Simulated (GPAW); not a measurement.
**Mg K-edge XANES of MgO (Periclase, Fm-3m)**

What does one-electron theory with a core hole give for the Mg K edge of MgO (Periclase, Fm-3m)?

Main program and level: GPAW 26.7.0; X-ray absorption from dipole matrix elements to empty bands, plane-wave PAW PBE.

The database entry behind the starting cell differs from later determinations by our own check (about 0.1 % long), so it need not match the best structure at ambient conditions.

### 1. Set-up

Symmetry: Fm-3m, No. 225, cubic system. Conventional cell: a = 4.217 Å, b = 4.217 Å, c = 4.217 Å, α = 90.00°, β = 90.00°, γ = 90.00°. Mg has 6 O at 2.11 Å nearest. O has 6 Mg at 2.11 Å nearest. Farther neighbours and most contacts between anions are not listed.

### 2. Ground state of the crystal

A plain self-consistent run shows whether there is a gap, which decides the set-up of the core-hole run.

File scf.py:

```python
import numpy as np
from ase import Atoms
from gpaw import GPAW, PW, FermiDirac, Mixer, MixerDif, setup_paths
from gpaw.test import gen
setup_paths.insert(0, '.')
gen('Mg', name='nch1s', xcname='PBE', corehole=(1, 0, 0), write_xml=True)

atoms = Atoms('MgO',
    cell=[[0, 2.1085, 2.1085],
     [2.1085, 0, 2.1085],
     [2.1085, 2.1085, 0]],
    scaled_positions=[[0, 0, 0],
     [0.5, 0.5, 0.5]],
    pbc=True)
atoms.calc = calc = GPAW(legacy_gpaw=True, mode=PW(500), xc='PBE', setups={0: 'nch1s'},
    kpts={'size': (10, 10, 10), 'gamma': True}, occupations=FermiDirac(0.05),
    charge=0, mixer=Mixer(0.1, 5, 50), maxiter=150,
    convergence={'density': 0.0001}, txt='scf.txt')
energy = atoms.get_potential_energy() + calc.get_reference_energy()
ef = calc.get_fermi_level()
out = dict(energy=energy, fermi=ef, forces=atoms.get_forces().tolist())
print(f'all-electron energy {energy:.4f} eV, Fermi level {ef:.4f} eV')
ev = np.array([[calc.get_eigenvalues(k, s) for k in range(len(calc.get_ibz_k_points()))] for s in range(calc.get_number_of_spins())])
out['homo'], out['lumo'], out['counts'] = ev[ev < ef].max(), ev[ev > ef].min(), sorted(set((ev < ef).sum((0, 2)).tolist()))
import json
json.dump(out, open('out.json', 'w'))
```

On the command line:

```console
$ OMP_NUM_THREADS=1 python scf.py
```

Numbers of over 12 decimals in the logs are rounded to 6 here.

Output:

```text
Input parameters:
  convergence: {density: 0.0001}
  kpts: {gamma: True,
         size: (10, 10, 10)}
  maxiter: 150
  mixer: {backend: pulay,
          beta: 0.1,
          method: separate,
          nmaxold: 5,
          weight: 50}
  mode: {ecut: 500.0,
         name: pw}
  occupations: {fixmagmom: False,
                name: fermi-dirac,
                width: 0.05}
  setups: {0: nch1s}
  xc: PBE

Initialize ...

[... PAW data sets ...]

Reference energy: -7490.497395  # eV

Spin-paired calculation

[... convergence settings ...]
Symmetries present (total): 48
  [... symmetry matrices ...]

1000 k-points: 10 x 10 x 10 Monkhorst-Pack grid + [1/20,1/20,1/20]
47 k-points in the irreducible part of the Brillouin zone
       k-points in crystal coordinates                weights
   0:     0.00000000    0.00000000    0.00000000          1/1000
   1:     0.10000000    0.10000000    0.00000000          6/1000
   2:     0.10000000    0.10000000    0.10000000          8/1000
   3:     0.20000000    0.10000000    0.10000000         12/1000
   4:     0.20000000    0.20000000    0.00000000          6/1000
   5:     0.20000000    0.20000000    0.10000000         24/1000
   6:     0.20000000    0.20000000    0.20000000          8/1000
   7:     0.30000000    0.20000000    0.10000000         24/1000
   8:     0.30000000    0.20000000    0.20000000         24/1000
   9:     0.30000000    0.30000000    0.00000000          6/1000
          ...
  46:     0.50000000    0.50000000    0.50000000          4/1000

Wave functions: Plane wave expansion
  Cutoff energy: 500.000 eV
  Number of coefficients (min, max): 468, 531
  Pulay-stress correction: 0.000000 eV/Ang^3 (de/decut=0.000000)
  Using FFTW library
  Wavefunction extrapolation:
    Improved wavefunction reuse through dual PAW basis

Occupation numbers: Fermi-Dirac:
  width: 0.0500  # eV

Eigensolver
   Davidson(niter=2)

Densities:
  Coarse grid: 16*16*16 grid
  Fine grid: 32*32*32 grid
  Total Charge: 0.000000

Density mixing:
  Method: separate
  Backend: pulay
  Linear mixing parameter: 0.1
  old densities: 5
  Width of damping distribution: 1.1
  Damping of long wavelength oscillations: 50

[... Hamiltonian set-up ...]
Number of atoms: 2
Number of atomic orbitals: 12
Number of bands in calculation: 12
Number of valence electrons: 16
Bands to converge: occupied

... initialized

Initializing position-dependent things.

Density initialized from atomic densities
Creating initial wave functions:
  12 bands from LCAO basis set

              O

       Mg

Atomic positions and initial magnetic moments

Positions:
   0 Mg     0.000000    0.000000    0.000000    ( 0.0000,  0.0000,  0.0000)
   1 O      2.108500    2.108500    2.108500    ( 0.0000,  0.0000,  0.0000)

Unit cell:
           periodic     x           y           z      points  spacing
  1. axis:    yes    0.000000    2.108500    2.108500    16     0.1522
  2. axis:    yes    2.108500    0.000000    2.108500    16     0.1522
  3. axis:    yes    2.108500    2.108500    0.000000    16     0.1522

  Lengths:   2.981869   2.981869   2.981869
  Angles:   60.000000  60.000000  60.000000

Effective grid spacing dv^(1/3) = 0.1660

iter:   1   -12.963047
iter:   2   -12.374554   -0.46  -1.03
iter:   3   -11.774034   -0.82  -1.13
iter:   4   -11.804471   -1.44  -1.43
iter:   5   -11.782158   -1.82  -1.78
iter:   6   -11.779030   -3.06  -2.46
iter:   7   -11.778675c  -4.29  -2.80
iter:   8   -11.778619c  -4.56  -3.12
iter:   9   -11.778558c  -4.63  -3.28
iter:  10   -11.778546c  -6.16  -3.65
iter:  11   -11.778546c  -7.48c -5.11c

Converged after 11 iterations.

Dipole moment: (-0.000000, -0.000000, -0.000000) |e|*Ang

Energy contributions relative to reference atoms: (reference = -7490.497395)

Kinetic:         +9.521918
Potential:       -7.231480
External:        +0.000000
XC:             -14.067173
Entropy (-ST):   -0.000000
Local:           -0.001811
SIC:             +0.000000
--------------------------
Free energy:    -11.778546
Extrapolated:   -11.778546

Showing only first 2 kpts
 Kpt  Band  Eigenvalues  Occupancy
  0     6      4.82511    2.00000
  0     7      4.82511    2.00000
  0     8      9.56786    0.00000
  0     9     20.68038    0.00000

  1     6      4.70602    2.00000
  1     7      4.70641    2.00000
  1     8     10.40036    0.00000
  1     9     19.06167    0.00000

Fermi level: 6.26047

Gap: 4.743 eV
Transition (v -> c):
  (s=0, k=0, n=7, [0.00, 0.00, 0.00]) -> (s=0, k=0, n=8, [0.00, 0.00, 0.00])
No difference between direct/indirect transitions

Forces in eV/Ang:
  0 Mg   -0.00000   -0.00000   -0.00000
  1 O     0.00000    0.00000   -0.00000
Scalar-relativistic atomic PBE calculation for Mg (Magnesium, Z=12)
Core hole in 1s state (1s occupation: 2.0)
450 radial gridpoints.
|------------------------------------------------|
|------------------------------------------------|
[... the atom generator's iteration count ...]

Energy contributions:
-------------------------
Kinetic:     +200.487942
XC:           -16.336817
Potential:   -384.421890
-------------------------
Total:       -200.270765

state      eigenvalue         ekin         rmax
-----------------------------------------------
1s^2.0 :   -46.286999    67.501710        0.085
2s^2.0 :    -2.934062     8.686765        0.547
2p^6.0 :    -1.712990     7.800233        0.479
3s^2.0 :    -0.172913     0.654798        2.555
3p^0.0 :    -0.048879     0.333529        3.474
-----------------------------------------------
(units: Bohr and Hartree)

Generating PAW setup
Kinetic energy of the core from tauc = 135.251255
Cutoffs:
rc(s)=2.060
rc(p)=2.050
rc(d)=1.960
rc(vbar)=2.000
rc(comp)=1.950
rc(nct)=2.060

Kinetic energy of the core states: 135.003419
Charge: 0.0
Core electrons: 2.0
Valence electrons: 10.0
Pseudo-core charge: 0.000000
Shape function alpha=2.630
Pseudo-electron charge 2.896597
state    eigenvalue         norm
--------------------------------
2s(2) :    -2.934062     0.142341
3s(2) :    -0.172913     1.007240
2p(6) :    -1.712990     0.099573
3p(0) :    -0.048879     0.994108
*d    :     0.000000
--------------------------------

Diagonalizing with gridspacing h=0.050

state   all-electron     PAW
-------------------------------
2s:      -2.934062    -2.934642
2p:      -1.712990    -1.713842
*d:                    0.031038
*f:                    0.066960
-------------------------------
all-electron energy -7502.2759 eV, Fermi level 6.2605 eV
```

Elapsed: 5.5 s, on 1 thread of Arm Neoverse V2, shared host; peak memory 0.14 GiB.

The mesh shows a gap of 4.74 eV, so the hole is first treated in a charged cell, without the excited electron.

### 3. Spectrum without a core hole, Mg atom 1

This cheap baseline ignores the attraction of the hole: it shows the absorber's empty states as they are in the ground state. The data set with a hole of occupation 0 only carries the core orbital.

The absorber has 6 O at 2.11 Å (octahedral, site symmetry m-3m).

File xas.py:

```python
import numpy as np
from ase import Atoms
from gpaw import GPAW, PW, FermiDirac, Mixer, MixerDif, setup_paths
from gpaw.test import gen
setup_paths.insert(0, '.')
gen('Mg', name='nch1s', xcname='PBE', corehole=(1, 0, 0), write_xml=True)

atoms = Atoms('MgO',
    cell=[[0, 2.1085, 2.1085],
     [2.1085, 0, 2.1085],
     [2.1085, 2.1085, 0]],
    scaled_positions=[[0, 0, 0],
     [0.5, 0.5, 0.5]],
    pbc=True)
atoms.calc = calc = GPAW(legacy_gpaw=True, mode=PW(500), xc='PBE', setups={0: 'nch1s'},
    kpts={'size': (10, 10, 10), 'gamma': True}, occupations=FermiDirac(0.02),
    charge=0, mixer=Mixer(0.1, 5, 50), maxiter=150,
    convergence={'density': 0.0001}, txt='scf.txt')
energy = atoms.get_potential_energy() + calc.get_reference_energy()
ef = calc.get_fermi_level()
out = dict(energy=energy, fermi=ef, forces=atoms.get_forces().tolist())
print(f'all-electron energy {energy:.4f} eV, Fermi level {ef:.4f} eV')
ev = np.array([[calc.get_eigenvalues(k, s) for k in range(len(calc.get_ibz_k_points()))] for s in range(calc.get_number_of_spins())])
out['homo'], out['lumo'], out['counts'] = ev[ev < ef].max(), ev[ev > ef].min(), sorted(set((ev < ef).sum((0, 2)).tolist()))

from gpaw.xas import XAS
nb = int(calc.get_number_of_electrons() / 2) + 15
nscf = calc.fixed_density(kpts={'size': (9, 9, 9), 'gamma': True},
    convergence={'eigenstates': 1.0}, txt='nscf.txt')
nscf.diagonalize_full_hamiltonian(nbands=nb)
cell = atoms.cell.array
ops = [cell.T @ U.T @ np.linalg.inv(cell.T) for U in nscf.wfs.kd.symmetry.op_scc]
cut = (out['homo'] + out['lumo']) / 2  # filled below, empty above
E = np.arange(-25, 34, 0.1)
fwhm = np.interp(E, [4, 25], [0.9, 3.5])
Y, X, zero, highest = 0, 0, 1e9, 1e9
for spin in range(nscf.get_number_of_spins()):
    xas = XAS(nscf, mode='all', center=0, spin=spin)
    eps = xas.eps_kn
    d = xas.sigma_cmkn  # core-to-band dipole matrix elements, k weights included
    T = np.einsum('amkn,bmkn->abkn', d, d.conj()).real
    T = sum(np.einsum('ai,ijkn,bj->abkn', R, T, R) for R in ops) / len(ops)
    zero, highest = min(zero, eps[eps > cut].min()), min(highest, eps[:, -1].min())
    lines = [(eps, T)] if spin == 0 else lines + [(eps, T)]
for eps, T in lines:
    f = np.einsum('aakn->akn', T).reshape(3, -1)
    x = eps.ravel() - zero
    w = np.interp(x, E, fwhm) / 2.35482
    g = np.exp(-0.5 * ((E[:, None] - x) / w) ** 2) / (w * (2 * np.pi) ** 0.5)
    Y = Y + (f * (x >= 0)) @ g.T
    X = X + (f * (x < 0)) @ g.T
out.update(E=E.round(2).tolist(), xas=Y.tolist(), xes=X.tolist(), zero=zero, valid=highest - zero, nk=len(eps), nb=nb)
for i in range(0, len(E), 10):
    print(f'{E[i]:7.2f}', *(f'{v:10.3e}' for v in Y[:, i]))
import json
json.dump(out, open('out.json', 'w'))
```

On the command line:

```console
$ OMP_NUM_THREADS=1 python xas.py
```

Output:

```text
Input parameters:
  convergence: {density: 0.0001}
  kpts: {gamma: True,
         size: (10, 10, 10)}
  maxiter: 150
  mixer: {backend: pulay,
          beta: 0.1,
          method: separate,
          nmaxold: 5,
          weight: 50}
  mode: {ecut: 500.0,
         name: pw}
  occupations: {fixmagmom: False,
                name: fermi-dirac,
                width: 0.02}
  setups: {0: nch1s}
  xc: PBE

Initialize ...

[...]
3p(0) :    -0.048879     0.994108
*d    :     0.000000
--------------------------------

Diagonalizing with gridspacing h=0.050

state   all-electron     PAW
-------------------------------
2s:      -2.934062    -2.934642
2p:      -1.712990    -1.713842
*d:                    0.031038
*f:                    0.066960
-------------------------------
all-electron energy -7502.2759 eV, Fermi level 5.4854 eV
[...]
32.00  3.368e-06  3.368e-06  3.368e-06
  33.00  3.473e-06  3.473e-06  3.473e-06
[key lines of the parts left out:]
Converged after 11 iterations.
Dipole moment: (-0.000000, -0.000000, -0.000000) |e|*Ang
Free energy:    -11.778546
Fermi level: 5.48541
```

It took 17 s on 1 thread; peak memory 0.18 GiB.

The Mg K spectrum, Mg atom 1, no core hole (energy from the lowest empty level; intensity scaled to a mean of 1 over the first 20 eV):

| E (eV) | intensity |
| --- | --- |
| -2.0 | 0.00 |
| -1.5 | 0.00 |
| -1.0 | 0.00 |
| -0.5 | 0.00 |
| 0.0 | 0.00 |
| 0.5 | 0.01 |
| 1.0 | 0.01 |
| 1.5 | 0.03 |
| 2.0 | 0.06 |
| 2.5 | 0.12 |
| 3.0 | 0.34 |
| 3.5 | 0.59 |
| 4.0 | 0.64 |
| 4.5 | 0.73 |
| 5.0 | 0.75 |
| 5.5 | 0.65 |
| 6.0 | 0.48 |
| 6.5 | 0.38 |
| 7.0 | 0.51 |
| 7.5 | 0.68 |
| 8.0 | 0.83 |
| 8.5 | 0.91 |
| 9.0 | 0.92 |
| 9.5 | 0.90 |
| 10.0 | 0.97 |
| 10.5 | 1.22 |
| 11.0 | 1.70 |
| 11.5 | 2.40 |
| 12.0 | 3.05 |
| 12.5 | 3.27 |
| 13.0 | 2.98 |
| 13.5 | 2.44 |
| 14.0 | 1.94 |
| 14.5 | 1.55 |
| 15.0 | 1.24 |
| 15.5 | 1.00 |
| 16.0 | 0.82 |
| 16.5 | 0.72 |
| 17.0 | 0.68 |
| 17.5 | 0.69 |
| 18.0 | 0.73 |
| 18.5 | 0.77 |
| 19.0 | 0.82 |
| 19.5 | 0.88 |
| 20.0 | 0.96 |
| 20.5 | 1.04 |
| 21.0 | 1.10 |
| 21.5 | 1.15 |
| 22.0 | 1.17 |
| 22.5 | 1.18 |
| 23.0 | 1.19 |
| 23.5 | 1.19 |
| 24.0 | 1.16 |
| 24.5 | 1.11 |
| 25.0 | 1.02 |
| 25.5 | 0.91 |
| 26.0 | 0.80 |
| 26.5 | 0.70 |
| 27.0 | 0.63 |
| 27.5 | 0.58 |
| 28.0 | 0.54 |
| 28.5 | 0.52 |
| 29.0 | 0.49 |
| 29.5 | 0.47 |
| 30.0 | 0.44 |
| 30.5 | 0.41 |
| 31.0 | 0.38 |
| 31.5 | 0.37 |
| 32.0 | 0.36 |

Main maxima below 24 eV (height): 4.8 eV (0.77), 12.4 eV (3.27) and 23.2 eV (1.19). A K edge sees empty p states on the absorber.

The same matrix elements for filled bands give the Mg K emission of Mg atom 1 (ground-state approximation; energy from the lowest empty level, largest value 1):

| E (eV) | emission |
| --- | --- |
| -24.00 | 0.00 |
| -23.25 | 0.00 |
| -22.50 | 0.00 |
| -21.75 | 0.07 |
| -21.00 | 0.47 |
| -20.25 | 0.36 |
| -19.50 | 0.01 |
| -18.75 | 0.00 |
| -18.00 | 0.00 |
| -17.25 | 0.00 |
| -16.50 | 0.00 |
| -15.75 | 0.00 |
| -15.00 | 0.00 |
| -14.25 | 0.00 |
| -13.50 | 0.00 |
| -12.75 | 0.00 |
| -12.00 | 0.00 |
| -11.25 | 0.00 |
| -10.50 | 0.00 |
| -9.75 | 0.01 |
| -9.00 | 0.29 |
| -8.25 | 0.91 |
| -7.50 | 0.56 |
| -6.75 | 0.74 |
| -6.00 | 1.00 |
| -5.25 | 0.52 |
| -4.50 | 0.07 |
| -3.75 | 0.00 |
| -3.00 | 0.00 |
| -2.25 | 0.00 |
| -1.50 | 0.00 |
| -0.75 | 0.00 |
| 0.00 | 0.00 |
| 0.75 | 0.00 |
| 1.50 | 0.00 |
| 2.25 | 0.00 |
| 3.00 | 0.00 |

Emission maxima: -20.6 eV (0.58), -8.2 eV (0.91) and -6.0 eV (1.00).

### 4. Supercell without a hole, the energy reference

The photon energy needs a difference of total energies, so the cell and mesh of the coming hole run are first run without a hole.

Edit scf.py of step 2 so:

```diff
@@ -7,11 +7,25 @@
 
-atoms = Atoms('MgO',
-    cell=[[0, 2.1085, 2.1085],
-     [2.1085, 0, 2.1085],
-     [2.1085, 2.1085, 0]],
+atoms = Atoms('Mg8O8',
+    cell=[[0, 4.217, 4.217],
+     [4.217, 0, 4.217],
+     [4.217, 4.217, 0]],
     scaled_positions=[[0, 0, 0],
-     [0.5, 0.5, 0.5]],
+     [0, 0, 0.5],
+     [0, 0.5, 0],
+     [0.5, 0, 0],
+     [0, 0.5, 0.5],
+     [0.5, 0, 0.5],
+     [0.5, 0.5, 0],
+     [0.5, 0.5, 0.5],
+     [0.25, 0.25, 0.25],
+     [0.25, 0.25, 0.75],
+     [0.25, 0.75, 0.25],
+     [0.75, 0.25, 0.25],
+     [0.25, 0.75, 0.75],
+     [0.75, 0.25, 0.75],
+     [0.75, 0.75, 0.25],
+     [0.75, 0.75, 0.75]],
     pbc=True)
 atoms.calc = calc = GPAW(legacy_gpaw=True, mode=PW(500), xc='PBE', setups={0: 'nch1s'},
-    kpts={'size': (10, 10, 10), 'gamma': True}, occupations=FermiDirac(0.05),
+    kpts={'size': (4, 4, 4), 'gamma': True}, occupations=FermiDirac(0.02),
     charge=0, mixer=Mixer(0.1, 5, 50), maxiter=150,
```

On the command line:

```console
$ OMP_NUM_THREADS=1 python scf.py
```

Output:

```text
Input parameters:
  convergence: {density: 0.0001}
  kpts: {gamma: True,
         size: (4, 4, 4)}
  maxiter: 150
  mixer: {backend: pulay,
          beta: 0.1,
          method: separate,
          nmaxold: 5,
          weight: 50}
  mode: {ecut: 500.0,
         name: pw}
  occupations: {fixmagmom: False,
                name: fermi-dirac,
                width: 0.02}
  setups: {0: nch1s}
  xc: PBE

Initialize ...

[...]
2s(2) :    -2.934062     0.142341
3s(2) :    -0.172913     1.007240
2p(6) :    -1.712990     0.099573
3p(0) :    -0.048879     0.994108
*d    :     0.000000
--------------------------------

Diagonalizing with gridspacing h=0.050

state   all-electron     PAW
-------------------------------
2s:      -2.934062    -2.934642
2p:      -1.712990    -1.713842
*d:                    0.031038
*f:                    0.066960
-------------------------------
all-electron energy -60018.2420 eV, Fermi level 5.9967 eV
[key lines of the parts left out:]
Converged after 15 iterations.
Dipole moment: (0.000000, 0.000000, -0.000000) |e|*Ang
Free energy:    -94.264314
Fermi level: 5.99668
```

The job ended after 68 s (1 thread; peak memory 0.32 GiB).

Reference energy: -60018.242 eV with the cores included.

(Part 1 of 2 ends here.)

[Banner, clock and machine lines of the logs are left out without a mark of their own.]

[Logs are printed without paths, hosts, clocks, repeated set-up lines and the standing remarks that a program may print on its own settings, such as how far it seeks lower states.]

[Hosts, paths, dates, database ids (printed as entryN), source tags and the programs' standing remarks are cut or masked in the printed files.]

[Lists of maxima count a maximum above −3 eV only where it reaches 4 % of the highest in the window and stands out from its surroundings by 2 % of it (1.5 % where it reaches 55 %); shoulders and weaker maxima are passed over, and of the rest the first, up to two pre-edge ones and the few strongest are named.]
